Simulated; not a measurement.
## Angle-resolved view of the (100) face of fcc Ag (6-atom slab)

How far below the vacuum do the levels of the (100) face of fcc Ag (6-atom slab) lie, and where along the normal do they sit?

From the literature, measured:
- Work function, bare Ag(001) substrate: 4.36 eV (photoemission secondary electron cut-off; sputtered and annealed single crystal in UHV). “Tunable Energy Level Alignment in the Multilayers of Carboxylic Acids on Silver”, 2022, arxiv:2204.02141.
- Work function, clean Ag(100) surface: 4.38 eV (synchrotron photoelectron spectroscopy, secondary electron cut-off; sputtered and annealed single crystal in UHV). “Robust Dipolar Layers between Organic Semiconductors and Silver for Energy-Level Alignment”, 2023, arxiv:2312.08233.
- Work function, clean Ag(100): 4.64 eV (photoelectric measurement; bulk silver surface, earlier work; Literature value quoted for comparison). Quoted in “Spatial inhomogeneity and temporal dynamics of a 2D electron gas in interaction with a 2D adatom gas”, 2016, arxiv:1610.05007.

Method: DFT, PBE, plane-wave PAW, default files, scalar-relativistic, in the first sound run; inputs show where later runs differ.

## Step 1: The structure

The cell holds 6 atoms: 6 Ag. Cell: a = 2.889 Å, b = 4.085 Å, c = 23.214 Å, α = 90.0°, β = 90.0°, γ = 135.0°. It derives from Ag. How the cell was made: stoichiometric; both faces alike. Regions: L1, 1 atom (1 Ag); L2, 1 atom (1 Ag); L3, 1 atom (1 Ag); mid, 1 atom (1 Ag); rest, 2 atoms (2 Ag). Vacuum lies along c.

## Step 2: Bands by layer

This is the main run. States are solved along the surface zone's path and weighed by where they lie along the normal, since photoemission sees the top layers.

input.yaml reads:

```yaml
crystal:
  lattice:
    - [2.8888847545, 0.0, 0.0]
    - [-2.8888847545, 2.8888847545, 0.0]
    - [0.0, 0.0, 23.21375]
  atoms:
    - { symbol: Ag, position: [1.0, 1.0, 0.7249478479] }
    - { symbol: Ag, position: [1.0, 0.5, 0.6352966912] }
    - { symbol: Ag, position: [1.0, 1.0, 0.543998708] }
    - { symbol: Ag, position: [1.0, 0.5, 0.456001292] }
    - { symbol: Ag, position: [1.0, 1.0, 0.3647033088] }
    - { symbol: Ag, position: [1.0, 0.5, 0.2750521521] }
kpoints:
  mp_grid: { grid: [18, 18, 1] }
scf:
  occupations: { method: fermi_dirac, width: 0.05 }
  n_extra_bands: 8
hamiltonian:
  xc: pbe
  pseudopotentials: { kind: paw }
output:
  forces: true
  write_potential: true
  volumetric_format: []
  dos:
    projected: true
    de: 0.05
    e_range: [-30, 12]
    method: { smearing: { sigma: 0.15, scheme: gaussian } }
  eigenstates:
    kpoints:
      - [0.5, 0.0, 0.0]
      - [0.45833333, 0.0, 0.0]
      - [0.41666667, 0.0, 0.0]
      - [0.375, 0.0, 0.0]
      - [0.33333333, 0.0, 0.0]
      - [0.29166667, 0.0, 0.0]
      # [... 29 more points ...]
      - [0.05555556, 0.05555556, 0.0]
      - [0.02777778, 0.02777778, 0.0]
    e_range: [-8.0, 4.0]
    unfold:
      supercell_matrix: [[1, 0, 0], [0, 1, 0], [0, 0, 1]]
      layers:
        axis: 3
        edges: [0.102741, 0.410353, 0.410453, 0.589547, 0.589647, 0.897259]
```

On the command line:

```sh
> dft run input.yaml --threads 8 --pin off --max-ram 20480MiB --backend cpu --events-out ev --progress --plain --runs-dir out
```

Numbers of over 12 decimals in the logs are rounded to 6 here.

The program printed:

```text
scf.n_extra_bands = 8 over 57 filled bands (N_el = 114.0): the run solves 65 bands
Engine: dft, aarch64-unknown-linux-gnu
Pseudopotentials: kind: paw
Pseudopotential: Ag, paw, valence charge 19, recommended cutoff 420 eV (normal), Ag.paw
Functional definition: PBE
  parameter kappa = 0.804
  parameter beta = 0.066725
  exchange = pbe_x(kappa = kappa, mu = beta*pi^2/3)
  correlation = pbe_c(beta = beta)
Crystal: 6 atoms, lattice volume = 193.734 Å³
Basis set: ecut = 420 eV, 3769 PW (Γ), exchange–correlation on 40×60×320 points (8 copies of the dense FFT grid, shifted against one another)
Bands: 65, of which v1, the nominal top of the filled ones, is band 57 counted from 1 (56 counted from 0)
Symmetry: 16 space group operations
Space group: P4/nmm (ITA 129), of the structure as read, at distance tolerance 5.8e-5 Å
k-points: 55 of 324
Non-local potential: Ag, projectors of the file, l = 0: 3, l = 1: 2, l = 2: 2, l = 3: 1
PAW form: soft (Blöchl's): semilocal exchange-correlation on the pseudo side does not see the compensation charge
PAW one-centre angular grid: Ag, 590 points (default); XC on 64 Gauss nodes
Initial density: superposition of atomic densities (neutral atoms: chi_scale 0, normalization atom), corrected by the library's trained network
Initial wavefunctions: pseudopotential atomic-orbital guess
Functional: x = pbe(κ = 0.804, μ = 0.219515), c = pbe(β = 0.066725)
SCF iter   1: F=—  HF=-45542.448579 eV  |F-HF|=—  |Δ(HF+E_count)|=         —  Δρ=1.34e-3  dr2=5.06e-2  ethr=1.77e-3  ⟨swp⟩=6.6  Hψ=13390  notcnv=0  defer=12
preconditioner: auto → LDOS  [metal: Δε(μ)=0.057 eV  Ē_g=8.146 eV  σ=0.050 eV  W_gap=0.27  n_scr=54 (ndim 8)  ℏωp=21.7 eV  f_vac=0.425  D(μ)=1.81/eV (n_scr^D=8)  β→1.0]
SCF iter   2: F=—  HF=-45542.449905 eV  |F-HF|=—  |Δ(HF+E_count)|=   1.33e-3  Δρ=9.49e-4  dr2=1.87e-3  ethr=4.44e-5  ⟨swp⟩=2.6  Hψ=6452  notcnv=0  defer=93
SCF iter   3: F=—  HF=-45542.449797 eV  |F-HF|=—  |Δ(HF+E_count)|=   1.08e-4  Δρ=7.79e-4  dr2=1.23e-3  ethr=1.64e-6  ⟨swp⟩=2.0  Hψ=6492  notcnv=0  defer=93
SCF iter   4: F=—  HF=-45542.449549 eV  |F-HF|=—  |Δ(HF+E_count)|=   2.48e-4  Δρ=1.96e-4  dr2=1.56e-4  ethr=1.08e-6  ⟨swp⟩=2.0  Hψ=5056  notcnv=0  defer=93
SCF iter   5: F=—  HF=-45542.449522 eV  |F-HF|=—  |Δ(HF+E_count)|=   2.70e-5  Δρ=4.87e-5  dr2=7.12e-6  ethr=1.37e-7  ⟨swp⟩=2.1  Hψ=5021  notcnv=0  defer=93
SCF iter   6: F=—  HF=-45542.449344 eV  |F-HF|=—  |Δ(HF+E_count)|=   1.78e-4  Δρ=7.85e-6  dr2=1.46e-7  ethr=6.24e-9  ⟨swp⟩=2.3  Hψ=5887  notcnv=0  defer=93
SCF iter   7: F=-45542.449344 eV  HF=-45542.449344 eV  |F-HF|=2.52e-9  |Δ(HF+E_count)|=   1.08e-8  Δρ=2.19e-6  dr2=6.84e-9  ethr=8.77e-11  ⟨swp⟩=15.7  Hψ=27023  notcnv=0
SCF 1 converged in 7 iterations: F = -45542.449344 eV  dr2 = 6.84e-9
  greatest PAW one-centre occupation: 1.000 electrons in one spin orbital (limit 2), on the Ag atom at site 3 (counted from 0), in its partial waves of l = 0
NSCF: frozen V_eff on 37 k-points
WARN: The output density's exchange-correlation potential varies sharply where the density is thin. Do not read a vacuum level from v_tot or v_xc, or from such a field of the output density. On a cell that repeats whose density bears no net charge and no dipole along the vacuum's axis use v_es (v_loc + v_h of the components); under efield.dipole_correction with no amplitude use v_es + v_field, which holds any externa [...]
SCF converged after 7 iterations
Free energy (F): -45542.449344 eV
Harris-Foulkes:  -45542.449344 eV  (|F-HF|=2.52e-9)
Internal energy: -45542.434012 eV  (E = F + TS)
E sigma→0 (E₀):  -45542.441678 eV
Entropy (-TS):   -0.015332 eV (-2.555 meV/atom)
Fermi energy:    7.177911 eV
--- Per-component energies (eV) ---
  E_band       = -2549.182584
  E_kinetic    = 3163.165473
  E_local      = -131576.378311  (includes V_loc(G=0)·N_el)
  E_nonlocal   = 481.238080
  E_hartree    = 64630.612319
  E_xc         = -1107.344375
  E_vxc        = -1406.700604  (∫ρ·V_xc dr)
  E_paw        = -23413.563821  (= ΣΔE_a)
  E_vpaw       = -2471.743753  (= ΣTr[D̂ρ^β])
  E_aug_tail   = 0.001955  (compensation charges beyond the density's cutoff)
  E_ewald      = 42279.834669
  E_smearing   = -0.015332  (= −TS)
  E_closure    = -0.000000  (closes the sum)
  Σ components = -45542.449344   (vs F -45542.449344, Δ=0.00e0)
--- Forces (eV/Å), atoms counted from 1 ---
  atom   1  Ag     0.00000000     0.00000000    -0.00354844
  atom   2  Ag     0.00000000     0.00000000     0.01919112
  atom   3  Ag    -0.00000000    -0.00000000     0.22638278
  atom   4  Ag    -0.00000000    -0.00000000    -0.22638278
  atom   5  Ag     0.00000000     0.00000000    -0.01919112
  atom   6  Ag     0.00000000     0.00000000     0.00354844
  max |Σ_I F_I| component: 6.07e-18 eV/Å
--- Band table (eV; the first three rows and the last of 55) ---
  k-point 0: bands = [... 53 lower, 4.1118, 4.2010, 4.2262, 4.3420, 4.3420, 5.7624, 7.5096, 8.4417, ... 4 higher]
  k-point 1: bands = [... 53 lower, 4.1705, 4.2037, 4.2343, 4.3470, 4.3500, 5.8921, 7.6173, 8.5800, ... 4 higher]
  k-point 2: bands = [... 53 lower, 4.1082, 4.1287, 4.2315, 4.3436, 4.6577, 6.2117, 7.9173, 8.9635, ... 4 higher]
  k-point 54: bands = [... 53 lower, 4.7103, 9.3439, 9.3439, 10.4889, 10.4889, 11.9442, 11.9442, 13.7021, ... 4 higher]
```

Wall time 8 s (8 threads of Arm Neoverse V2, shared host); peak memory 1.1 GiB; 61 s of CPU time.

The column dr2 measures how far the density is from self-consistency, as an energy; F and HF (Harris–Foulkes) agree once it is small.

Numbers from this step:

* free energy: -45542.4493 eV
* energy at zero smearing: -45542.4417 eV
* smearing term TS: 0.01533 eV
* Fermi energy: 7.178 eV
* symmetry operations: 16
* zero of energy: Fermi level
* share of occupied states in no projected shell: 0.0101 of the occupied states in the window
* DOS at the Fermi level: 1.804 states/eV/cell
* work function, upper face: 4.274 eV
* work function, lower face: 4.274 eV

A(k,E), total over k along the path and E. Zero: Fermi level.

Ten even steps from '0' (0.1 eV⁻¹) to '9' (13.6 eV⁻¹), each cell a mean:
```
000000000000001000110000000000
000000000000101000010000000000
001000010000111000100000100001
000000000000121000000000000001
000000000000231000000000000002
000000000000111000000000000001
000000010000001100001000100000
000100000001000110000000000010
100010000100000000001100001000
531111112112000001111112121120
885334687555555544664446875555
679657788766676579656677887667
446987777876445687766677778754
223588655697765754588876567977
123667545788889643247875457888
335795433445556666566654334455
556766434443333576666554344433
665223455443333334543344554433
321001232221221000000012322212
000000111100000000000001111000
000000101000000000000001010000
000000000000000000000000000000
```
Columns: k along the path (Å⁻¹) from 0 to 6.14 (not evenly spaced); rows upwards: E (eV) from -7.7 to 1.40.

A(k,E), top over k along the path and E. Zero: Fermi level.

Ten even steps from '_' (0.04 eV⁻¹) to '@' (4.78 eV⁻¹), each cell a mean:
```
______________..____________..______....________..__________
________________________..__..________..____________________
____..________....______..::..______..__________..________..
________________________..::______________________________..
________________________..::..____________________________::
________________________..__..__..__________________________
______________..______________..________..______..__________
______..______________..________________________________..__
..______..________..____________________....________..______
++--........::..::....::__________............::..::....::__
**##++----==**%%##**++++++++========++++======**%%##++++++++
**##@@**++##########****######**##@@********########**##**##
====**@@%%####****####**++==++**%%##%%******####****####++==
::::--++%%##**++++**@@####**++##++--++##%%%%##**++****@@####
..::--++****++--==****######%%**==--::--**####++--==****####
--==++##%%++--------====++++++**************==--------====++
++****++==++++====++==--------++******++++++++==--======----
++++--....::==++==------------::::----::::::--==++==--------
::..______..::::::::..........______________..::::::::......
____________........__________________________......________
____________________________________________________________
____________________________________________________________
```
Columns: k along the path (Å⁻¹) from 0 to 6.14 (not evenly spaced); rows upwards: E (eV) from -7.7 to 1.40.

A(k,E), middle over k along the path and E. Zero: Fermi level.

Ten even steps from '_' (0.05 eV⁻¹) to '@' (4.52 eV⁻¹), each cell a mean:
```
____________________________________________________________
____________________________..________..____________________
____________________________..______....____________________
________________________......____________________________..
________________________--==..______..____________________--
________________________......________..__________________..
____________________________..______________________________
________________________..____....______________________....
________..______________________________....________________
++::..................::________........................::__
@@@@++------==****==++++++++++++==++****++==--==**++==++++++
++**@@**==**####%%**++**++++==--**%%==--==++**####%%**++**++
--==++%%%%##%%%%%%%%**++--==**++******====**##%%##%%%%**==--
::::--==##%%++++++**%%******++##++==##@@%%####++++++**%%****
..::--++++********%%@@@@@@@@@@##++--::==##@@%%******%%@@@@@@
::--==##@@**==----====++**####++++======++**++==----====++**
--==++@@%%**------------------**%%******##**==--------------
##%%%%----==++====++++==----==++++##%%**==++++++==++++++==--
**==..____::::====::--------::____......__..::--==--::------
__________..........________________________..........______
____________........__________________________......________
______________....______________________________..__________
```
Columns: k along the path (Å⁻¹) from 0 to 6.14 (not evenly spaced); rows upwards: E (eV) from -7.7 to 1.40.

Peaks of A(k,E) at the labelled points: for each region the eleven nearest the zero at most, each over 6 % of that point's highest, and the highest may be left out; weight and spread sum the levels within three half widths or 0.3 eV, so near peaks share levels. Peaks of the spectral function, the first 40 of 138 rows:

```tsv
point	weight on	E (eV)	A (1/eV)	weight near the peak	rms spread of levels (eV)
(½,0)	total	-6.06	9.135	8	0.202
(½,0)	total	-5.86	8.848	10	0.272
(½,0)	total	-5.66	8.389	8	0.232
(½,0)	total	-5.46	7.554	8	0.271
(½,0)	total	-5.14	6.179	4	0.15
(½,0)	total	-4.34	5.255	2	0
(½,0)	total	-3.58	10.19	6	0.154
(½,0)	total	-3.04	12.12	10	0.217
(½,0)	total	-2.72	11.72	10	0.221
(½,0)	top	-5.66	3.238	2.821	0.215
(½,0)	top	-5.46	3.018	3.134	0.26
(½,0)	top	-5.16	2.21	1.55	0.149
(½,0)	top	-4.34	1.67	0.619	0
(½,0)	top	-3.6	3.598	2.354	0.163
(½,0)	top	-3.24	3.536	3.465	0.24
(½,0)	top	-3.06	3.705	3.053	0.224
(½,0)	top	-2.7	3.356	3.111	0.238
(½,0)	top	-2.5	3.058	2	0.123
(½,0)	middle	-6.08	4.716	3.267	0.165
(½,0)	middle	-5.14	1.76	0.901	0.14
(½,0)	middle	-4.34	1.914	0.762	0
(½,0)	middle	-3.56	3.011	1.291	0.088
(½,0)	middle	-3.04	4.757	3.893	0.179
(½,0)	middle	-2.72	5.017	3.778	0.168
Γ	total	-6.08	7.236	5	0.168
Γ	total	-5.66	7.478	7	0.283
Γ	total	-4.88	5.848	5	0.241
Γ	total	-4.58	7.114	6	0.259
Γ	total	-4.28	7.75	9	0.276
Γ	total	-3.94	12.27	8	0.209
Γ	total	-3.42	11.69	11	0.262
Γ	total	-3.06	14.52	12	0.22
Γ	total	-1.42	2.445	1	0
Γ	total	0.34	2.273	1	0
Γ	total	1.26	2.24	1	0
Γ	top	-7.4	0.565	0.208	0
Γ	top	-6.72	1.142	0.426	0
Γ	top	-5.7	2.897	2.158	0.178
Γ	top	-4.96	2.042	1.408	0.22
Γ	top	-4.28	2.868	2.903	0.243
```

The DOS has structure finer than the step of the table below, so its rows give means over 0.5 eV, whole bins alone (the curve runs from -9.22 to 5.38 eV). Peaks (eV: height): total -4.42: 22.9, -3.02: 23.3; Ag 4d -4.42: 21.9, -3.02: 22.8; Ag 5s -5.72: 2.11, -1.32: 1.18, -0.03: 1.17, 1.18: 1.13; Ag 5p* 3.48: 1.37, 4.97: 2.49.

* holds the states left over by the projection beside any projected weight of its own. Table of DOS by E, zero at the Fermi level; means over each step; values in states/eV/cell:

```tsv
E (eV)	total	Ag 4d	Ag 5s	Ag 5p*
-8.0	4.3e-5	0	4.3e-5	0
-7.5	0.101	4.1e-4	0.0997	5.6e-4
-7.0	0.363	0.00749	0.352	0.00293
-6.5	1.04	0.302	0.734	0.00906
-6.0	9.39	7.69	1.66	0.0357
-5.5	16.5	14.8	1.62	0.0990
-5.0	16.4	15.6	0.639	0.123
-4.5	20.2	19.4	0.654	0.146
-4.0	19.5	18.8	0.530	0.138
-3.5	20.6	20.1	0.427	0.0966
-3.0	18.6	18.1	0.497	0.0462
-2.5	2.62	1.97	0.621	0.0326
-2.0	1.38	0.563	0.767	0.0519
-1.5	1.43	0.426	0.900	0.100
-1.0	1.45	0.340	0.965	0.145
-0.5	1.59	0.296	1.02	0.267
0.0	1.70	0.250	1.04	0.411
0.5	1.76	0.189	0.995	0.579
1.0	1.89	0.173	0.993	0.724
1.5	1.77	0.115	0.764	0.894
2.0	1.79	0.0956	0.695	0.997
2.5	1.64	0.0692	0.542	1.03
3.0	2.20	0.108	0.948	1.14
3.5	2.24	0.0883	0.927	1.22
4.0	1.82	0.0506	0.615	1.16
4.5	2.73	0.0754	0.679	1.97
5.0	2.86	0.0551	0.555	2.25
```

This run's widths, added to any smearing of the DOS itself: Gaussian 0.45 eV, Lorentzian 0.05 eV plus 0.03 an eV of depth. Table of intensity by binding energy, zero at the Fermi level; values in % of the maximum within 13 eV:

```tsv
binding energy (eV)	21.2 eV	40.8 eV	600 eV	1486.7 eV	5950 eV
-1.0	0.328	0.305	0.333	0.341	0.399
-0.5	0.439	0.402	0.450	0.468	0.648
0.0	1.39	1.10	1.48	1.74	4.78
0.5	2.38	1.90	2.60	3.07	8.55
1.0	2.82	2.39	3.12	3.56	8.78
1.5	3.63	3.16	3.94	4.35	9.03
2.0	5.60	5.12	5.90	6.26	10.2
2.5	19.3	18.2	19.6	20.0	23.0
3.0	81.1	76.7	81.9	82.6	83.7
3.5	99.3	99.6	99.2	99.1	99.1
4.0	94.1	93.1	94.2	94.4	95.1
4.5	89.0	82.0	90.1	91.3	93.1
5.0	75.1	68.4	76.3	77.4	80.2
5.5	64.2	54.4	66.2	68.2	74.9
6.0	34.1	24.9	36.0	38.0	45.5
6.5	7.34	5.44	7.90	8.51	12.5
7.0	2.24	1.83	2.44	2.65	4.66
7.5	1.23	1.04	1.31	1.40	2.17
8.0	0.813	0.701	0.843	0.875	1.07
8.5	0.588	0.512	0.605	0.624	0.722
9.0	0.448	0.394	0.460	0.474	0.537
```

Maxima picked by a test of local sharpness, so broad peaks and shoulders can be missing; peaks within 0.45 eV of a curve's cut are left out. Valence peaks, by row:

```tsv
photon energy (eV)	binding energy (eV)	height (% of the maximum within 13 eV)	main shell	its share (%)
21.2	3.4	100	Ag 4d	99.88
40.8	3.45	100	Ag 4d	99.97
600	3.35	100	Ag 4d	99.77
1487	3.35	100	Ag 4d	99.58
5950	4.3	95.21	Ag 4d	95.81
5950	3.35	100	Ag 4d	97.1
5950	1.3	9.282	Ag 5s	64.06
```

From the Fermi level. Planar mean, electrostatic potential against z:

```tsv
z (Å)	planar mean, electrostatic potential (eV)
0.0	4.27
0.5	4.27
1.0	4.27
1.5	4.27
2.0	4.27
2.5	4.27
3.0	4.27
3.5	4.25
4.0	4.19
4.5	3.97
5.0	3.16
5.5	-0.199
6.0	-7.67
6.5	-9.96
7.0	-4.67
7.5	-0.909
8.0	-6.94
8.5	-10.3
9.0	-5.94
9.5	-0.497
10.0	-5.18
10.5	-10.2
11.0	-7.59
11.5	-1.44
12.0	-4.70
12.5	-10.1
13.0	-8.03
13.5	-1.37
14.0	-2.89
14.5	-9.35
15.0	-9.29
15.5	-2.92
16.0	-1.91
16.5	-8.38
17.0	-9.69
17.5	-3.44
18.0	2.36
18.5	3.74
19.0	4.12
19.5	4.23
20.0	4.26
20.5	4.27
21.0	4.27
21.5	4.27
22.0	4.27
22.5	4.27
23.0	4.27
```

(Part 1 of 3 ends here.)

[Logs are printed without paths, hosts, clocks, repeated set-up lines and the standing remarks that a program may print on its own settings, such as how far it seeks lower states.]

[Hosts, paths, dates, database ids (printed as entryN), source tags and the programs' standing remarks are cut or masked in the printed files.]

[Maps of the electrostatic potential energy from the program leave out the sawtooth potential of an applied field or a dipole correction, so their vacuum need not be flat; work functions include it.]
